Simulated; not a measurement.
# AlN (Fm-3m): phonons and vibrational spectra

The cell of AlN (Fm-3m) is at rest. What are its phonons? After the zone centre comes a 4×4×4 q mesh on a 12×12×12 k mesh.

Method: DFT LDA, scalar-relativistic, plane waves, PAW; PAW set soft_1.

## Step 1: Starting point

It takes space group Fm-3m (No. 225, cubic). Conventional cell: a = 4.010 Å, b = 4.010 Å, c = 4.010 Å, α = 90.00°, β = 90.00°, γ = 90.00°. Nearest to Al lie 6 N at 2.01 Å. Nearest to N lie 6 Al at 2.01 Å. Farther neighbours and most contacts between anions are not listed.

## Step 2: Modes at Γ

The cell comes from relaxations at this level that are not shown. The zone centre comes first: it holds the modes that light can see, as far as symmetry allows. The response to a homogeneous field gives the Born charges and the dielectric tensor, and its change with displacement the Raman tensors.

The input, input.yaml:

```yaml
crystal:
  lattice:
    - [0.0, 2.0050964203, 2.0050964203]
    - [2.0050964203, 0.0, 2.0050964203]
    - [2.0050964203, 2.0050964203, 0.0]
  atoms:
    - { symbol: Al, position: [0.5, 0.5, 0.5] }
    - { symbol: "N", position: [0.0, 0.0, 0.0] }
kpoints:
  mp_grid: { grid: [12, 12, 12] }
hamiltonian:
  xc: lda
  pseudopotentials: { kind: paw, paw: { folder: soft_1 }, xc_functional: pbe }
scf:
  occupations: { method: fixed }
output:
  eigenvalues: true
phonons:
  method: dfpt
  dielectric: true
  rigid_motions: translations
  raman: true
```

On the command line:

```console
dft run input.yaml --threads 4 --pin off --max-ram 10240MiB --backend cpu --events-out ev --progress --plain --runs-dir out
```

Numbers of over 12 decimals in the logs are rounded to 6 here.

Output:

```text
Engine: dft, aarch64-unknown-linux-gnu
Pseudopotentials: kind: paw
Pseudopotential: Al, paw, valence charge 3, recommended cutoff 420 eV (normal), soft_1/Al.paw
Pseudopotential: N, paw, valence charge 5, recommended cutoff 420 eV (normal), soft_1/N.paw
Functional definition: SPW92
  exchange = slater_x
  correlation = pw_c
Crystal: 2 atoms, lattice volume = 16.123 Å³
Basis set: ecut = 420 eV, 331 PW (Γ), exchange–correlation on 40×40×40 points (8 copies of the dense FFT grid, shifted against one another)
Bands: 8, of which v1, the nominal top of the filled ones, is band 4 counted from 1 (3 counted from 0)
Symmetry: 48 space group operations
k-points: 163 of 1728 (irreducible under 8 space group operations, time reversal used)
Non-local potential: Al, projectors of the file, l = 0: 2, l = 1: 2, l = 2: 1
Non-local potential: N, projectors of the file, l = 0: 2, l = 1: 2, l = 2: 1
PAW form: soft (Blöchl's): semilocal exchange-correlation on the pseudo side does not see the compensation charge
PAW frozen core: Al, regenerated for the run's functional, and the local potential with it (the file was generated under x = pbe(κ = 0.804, μ = 0.219515), c = pbe(β = 0.066725))
PAW frozen core: N, regenerated for the run's functional, and the local potential with it (the file was generated under x = pbe(κ = 0.804, μ = 0.219515), c = pbe(β = 0.066725))
PAW one-centre angular grid: Al, 110 points (default); XC on 64 Gauss nodes
PAW one-centre angular grid: N, 110 points (default); XC on 64 Gauss nodes
Initial density: superposition of atomic densities (chi_scale 0.1, normalization cell, long waves kept (reshape's long-wave potential 0.00 eV rms))
Initial wavefunctions: pseudopotential atomic-orbital guess
Functional: x = slater, c = lda
SCF iter   1: F=—  HF=-890.756156 eV  |F-HF|=—  |Δ(HF+E_count)|=         —  Δρ=1.31e-1  dr2=3.08e0  ethr=3.10e-3  ⟨swp⟩=4.0  Hψ=8194  notcnv=0  defer=243
preconditioner: auto → none  [insulator: Δε(μ)=6.715 eV  Ē_g=17.790 eV  n_scr=0 (ndim 8)  ℏωp=26.2 eV  f_vac=0.000  ε∞_Penn≈3.2]
SCF iter   2: F=—  HF=-889.785707 eV  |F-HF|=—  |Δ(HF+E_count)|=   9.70e-1  Δρ=6.31e-2  dr2=3.38e-1  ethr=3.10e-3  ⟨swp⟩=2.7  Hψ=4041  notcnv=0  defer=93
SCF iter   3: F=—  HF=-889.677851 eV  |F-HF|=—  |Δ(HF+E_count)|=   1.08e-1  Δρ=2.00e-2  dr2=3.12e-2  ethr=3.10e-3  ⟨swp⟩=2.4  Hψ=2349  notcnv=0  defer=293
SCF iter   4: F=—  HF=-889.663327 eV  |F-HF|=—  |Δ(HF+E_count)|=   1.45e-2  Δρ=6.38e-4  dr2=2.27e-5  ethr=3.90e-4  ⟨swp⟩=2.0  Hψ=1661  notcnv=0  defer=313
SCF iter   5: F=—  HF=-889.663327 eV  |F-HF|=—  |Δ(HF+E_count)|=   4.20e-7  Δρ=1.17e-4  dr2=9.66e-7  ethr=2.83e-7  ⟨swp⟩=2.0  Hψ=1942  notcnv=0  defer=108
SCF iter   6: F=—  HF=-889.663327 eV  |F-HF|=—  |Δ(HF+E_count)|=   2.37e-7  Δρ=4.49e-6  dr2=1.48e-9  ethr=1.21e-8  ⟨swp⟩=2.0  Hψ=1692  notcnv=0  defer=2
SCF iter   7: F=-889.663327 eV  HF=-889.663327 eV  |F-HF|=4.09e-12  |Δ(HF+E_count)|=  3.31e-10  Δρ=2.68e-7  dr2=7.75e-12  ethr=1.25e-12  ⟨swp⟩=6.4  Hψ=7075  notcnv=0
SCF 1 converged in 7 iterations: F = -889.663327 eV  dr2 = 7.75e-12
  greatest PAW one-centre occupation: 0.780 electrons in one spin orbital (limit 2), on the N atom at site 1 (counted from 0), in its partial waves of l = 0
NSCF: frozen V_eff on 1 k-points
DFPT response loops at Γ: preconditioner auto → none (the input reference at scf.mixing.eps_inf says where Resta's filter doesn't serve); β = 0.50; Broyden in place of MSR1
── the response to a field inside a basis, on 12×12×12 k-points: an SCF that follows is theirs, and a resumed run solves both again ──
Bands: 5, of which v1, the nominal top of the filled ones, is band 4 counted from 1 (3 counted from 0)
k-points: 182 of 1728 (irreducible under 12 space group operations)
Initial density: handed on by an earlier stage of this run
Initial wavefunctions: pseudopotential atomic-orbital guess (no wavefunctions were taken with the density)
Eigensolver: Dense (182 Hₖ)
SCF iter   1: F=—  HF=-889.665116 eV  |F-HF|=—  |Δ(HF+E_count)|=         —  Δρ=5.25e-4  dr2=5.59e-6  ethr=1.00e-1
preconditioner: auto → none  [insulator: Δε(μ)=4.843 eV  Ē_g=13.783 eV  n_scr=0 (ndim 8)  ℏωp=26.2 eV  f_vac=0.000  ε∞_Penn≈4.6]
SCF iter   2: F=—  HF=-889.665117 eV  |F-HF|=—  |Δ(HF+E_count)|=   7.37e-7  Δρ=2.56e-4  dr2=1.53e-6  ethr=6.99e-8
SCF iter   3: F=—  HF=-889.665117 eV  |F-HF|=—  |Δ(HF+E_count)|=   5.98e-7  Δρ=7.57e-5  dr2=4.64e-7  ethr=1.91e-8
SCF iter   4: F=—  HF=-889.665117 eV  |F-HF|=—  |Δ(HF+E_count)|=   1.26e-7  Δρ=6.06e-6  dr2=1.44e-9  ethr=5.81e-9
SCF iter   5: F=-889.665117 eV  HF=-889.665117 eV  |F-HF|=1.14e-13  |Δ(HF+E_count)|=  1.92e-10  Δρ=1.12e-7  dr2=5.86e-13  ethr=1.80e-11
SCF 1 converged in 5 iterations: F = -889.665117 eV  dr2 = 5.86e-13
DFPT response loops at Γ: mixed as the last ones told, above
DFPT response loops at Γ: mixed as the last ones told, above
DFPT response loops at Γ: mixed as the last ones told, above
SCF converged after 7 iterations
Free energy (F): -889.663327 eV
Harris-Foulkes:  -889.663327 eV  (|F-HF|=4.09e-12)
Internal energy: -889.663327 eV  (E = F + TS)
E sigma→0 (E₀):  -889.663327 eV
Fermi energy:    11.282477 eV
--- Per-component energies (eV) ---
  E_band       = 38.924141
  E_kinetic    = 160.917582
  E_local      = -153.869008  (includes V_loc(G=0)·N_el)
  E_nonlocal   = 45.473757
  E_hartree    = 60.396664
  E_xc         = -99.780173
  E_vxc        = -109.064590  (∫ρ·V_xc dr)
  E_paw        = -564.370658  (= ΣΔE_a)
  E_vpaw       = -25.327747  (= ΣTr[D̂ρ^β])
  E_aug_tail   = 0.000784  (compensation charges beyond the density's cutoff)
  E_ewald      = -338.568035
  E_core_change = 0.135761  (= ΣΔE_core)
  E_smearing   = -0.000000  (= −TS)
  E_closure    = 0.000000  (closes the sum)
  Σ components = -889.663327   (vs F -889.663327, Δ=0.00e0)
--- Band table (eV; the first three rows and the last of 163) ---
  k-point 0: bands = ["-6.3358", "11.2825", "11.2825", "11.2825", "17.3951", "23.3280", "23.3280", "23.3280"]
  k-point 1: bands = ["-6.1884", "10.5587", "11.1916", "11.1916", "17.8326", "22.6600", "23.5555", "23.5555"]
  k-point 2: bands = ["-5.7548", "8.8901", "10.9564", "10.9564", "18.4505", "22.0240", "23.9145", "23.9145"]
  k-point 162: bands = ["-1.6935", "5.4294", "5.4294", "7.2764", "19.4810", "22.0215", "22.0215", "23.6853"]
--- Phonons (Γ-DFPT): 2 representative perturbations + reference, on 163 of 1728 k-points (Σ response iterations 7) ---
  k mesh reduced under 8 symmetry operations, with k and −k counted as one. Each operation leaves every solved perturbation unchanged. A smaller set is not considered because the run solves the response to a homogeneous field
  ASR residual: 2.018e-4 → 0.000e0 eV/Å²; symmetrization residual: 5.286e-7 eV/Å²
  ASR residual per site (eV/Å²): 9.97e-6 2.02e-4
  Γ frequencies (cm⁻¹): 0.00 0.00 0.00 478.11 478.11 478.11
  ε∞ (high-frequency dielectric tensor):
        5.036662    -0.000000     0.000000
        0.000000     5.036662    -0.000000
        0.000000     0.000000     5.036662
  ε⁰ (static dielectric tensor: ions relaxed, cell fixed):
       17.670710    -0.000000    -0.000000
        0.000000    17.670710    -0.000000
       -0.000000    -0.000000    17.670710
  ε⁰ − ε∞ (ionic part):
       12.634048     0.000000    -0.000000
        0.000000    12.634048    -0.000000
       -0.000000    -0.000000    12.634048
  softest optical mode at Γ: 478.11 cm⁻¹; the repairs (sum rule, projections) moved no ω² at Γ by more than (1.99 cm⁻¹)²
  Born effective charges Z* (e; rows j = field, columns β = displacement):
    site 0:
         2.95382    0.00000   -0.00000
        -0.00000    2.95382   -0.00000
        -0.00000   -0.00000    2.95382
    site 1:
        -2.95382   -0.00000    0.00000
         0.00000   -2.95382    0.00000
         0.00000    0.00000   -2.95382
  Z* charge neutrality: 2.652e-6 e pre-enforcement
  k-mesh period / interband length: 34.0 Å / 1.64 Å = 20.78 at k = (0.0000, -0.5000, -0.5000), direct gap 7.582 eV — 14 or more, which is no proof of convergence
  Raman tensors (in the event stream and the table raman_tensors.tsv): an entry may err by 5.0e-5 Å², one of the second-order susceptibility by 2.0e-20 pm/V (basis, points and sum rule); their sum over the sites missed zero by 2.162e-22 Å² ahead of its enforcement
  optical modes at Γ without the LO–TO term, one row a degenerate level:
      ω (cm⁻¹)  modes    IR ((D/Å)²/amu)  static Raman (Å⁴/amu)  depolarisation
        478.11      3            65.4942                 0.0000               —
  optical modes at Γ + LO–TO along q̂ = [1.0000, 0.0000, 0.0000]:
      ω (cm⁻¹)  modes    IR ((D/Å)²/amu)  static Raman (Å⁴/amu)  depolarisation
        478.11      2            43.6628                 0.0000               —
        895.54      1            21.8314                 0.0000               —
  optical modes at Γ + LO–TO along q̂ = [0.0000, 1.0000, 0.0000]:
      ω (cm⁻¹)  modes    IR ((D/Å)²/amu)  static Raman (Å⁴/amu)  depolarisation
        478.11      2            43.6628                 0.0000               —
        895.54      1            21.8314                 0.0000               —
  optical modes at Γ + LO–TO along q̂ = [0.0000, 0.0000, 1.0000]:
      ω (cm⁻¹)  modes    IR ((D/Å)²/amu)  static Raman (Å⁴/amu)  depolarisation
        478.11      2            43.6628                 0.0000               —
        895.54      1            21.8314                 0.0000               —
```

The job ended after 26 s (4 threads of Arm Neoverse V1, shared host; peak memory 0.67 GiB; 98 s of CPU time).

This step gave:

```yaml
gap_on_the_k_mesh: 4.711 eV
volume_per_atom: 8.061 Å³
sum_rule_residual_before_enforcement: 2.02e-4 eV/Å²
miss_of_the_charge_sum_rule: 2.65e-6 e
point_group: m-3m
highest_optical_mode_at_the_zone_centre_no_lo_to_term: 478.1 cm⁻¹
lowest_optical_zone_centre_mode: 478.1 cm⁻¹
mean_high_frequency_dielectric_constant: 5.037
largest_born_charge_third_of_the_trace: 2.954 e
mean_static_dielectric_constant: 17.67
top_of_the_zone_centre_spectrum_with_the_field: 895.5 cm⁻¹
```

Without the LO-TO term. Patterns of degenerate modes are one choice out of their space. Modes at Γ, with each element's share of the kinetic energy:

```csv
mode,frequency (cm⁻¹),symmetry,Al %,N %
1,0.0,acoustic,66,34
2,0.0,acoustic,66,34
3,0.0,acoustic,66,34
4,478.1,T1u,34,66
5,478.1,T1u,34,66
6,478.1,T1u,34,66
```

Displacements in mode 6 (478.1 cm⁻¹), the largest set to 1:
```
Al1  0.00  0.00 -0.52
N2   0.00  0.00  1.00
```

Optical modes at the zone centre, without and with the macroscopic field of the longitudinal modes; each column is sorted by frequency, so a row need not hold one and the same mode. Modes with and without the field, by row:

```csv
rank among optical modes,no field (cm⁻¹),"q along (1, 0, 0) (cm⁻¹)"
1,478.1,478.1
2,478.1,478.1
3,478.1,895.5
```

Born charge (rows field, columns displacement) (e), principal values of the symmetric part by kind of site:

```csv
atom,atoms with these values,low,middle,high,mean
Al1,1,2.95,2.95,2.95,2.95
N2,1,-2.95,-2.95,-2.95,-2.95
```

In full for N2:

```
-2.95  0.00  0.00
 0.00 -2.95  0.00
 0.00  0.00 -2.95
```

High-frequency dielectric tensor:

```
5.04 0.00 0.00
0.00 5.04 0.00
0.00 0.00 5.04
```

Static dielectric tensor (ions relaxed, fixed cell):

```
17.67  0.00  0.00
 0.00 17.67  0.00
 0.00  0.00 17.67
```

Transverse modes. Lines of the infrared spectrum (strongest = 100):

```csv
position (cm⁻¹),label,relative intensity
478,T1u,100
```

Before it was imposed, the acoustic sum rule was missed by 2.0e-4 eV/Å² and the charge sum rule by 2.7e-6 e. Small misses are needed for a sound result but don't prove that mesh and cutoff are converged. The lowest optical mode is real, 478 cm⁻¹.

(Continued in part 2 of 2.)

[Logs are printed without paths, hosts, clocks, repeated set-up lines and the standing remarks that a program may print on its own settings, such as how far it seeks lower states.]

[Hosts, paths, dates, database ids (printed as entryN), source tags and the programs' standing remarks are cut or masked in the printed files.]
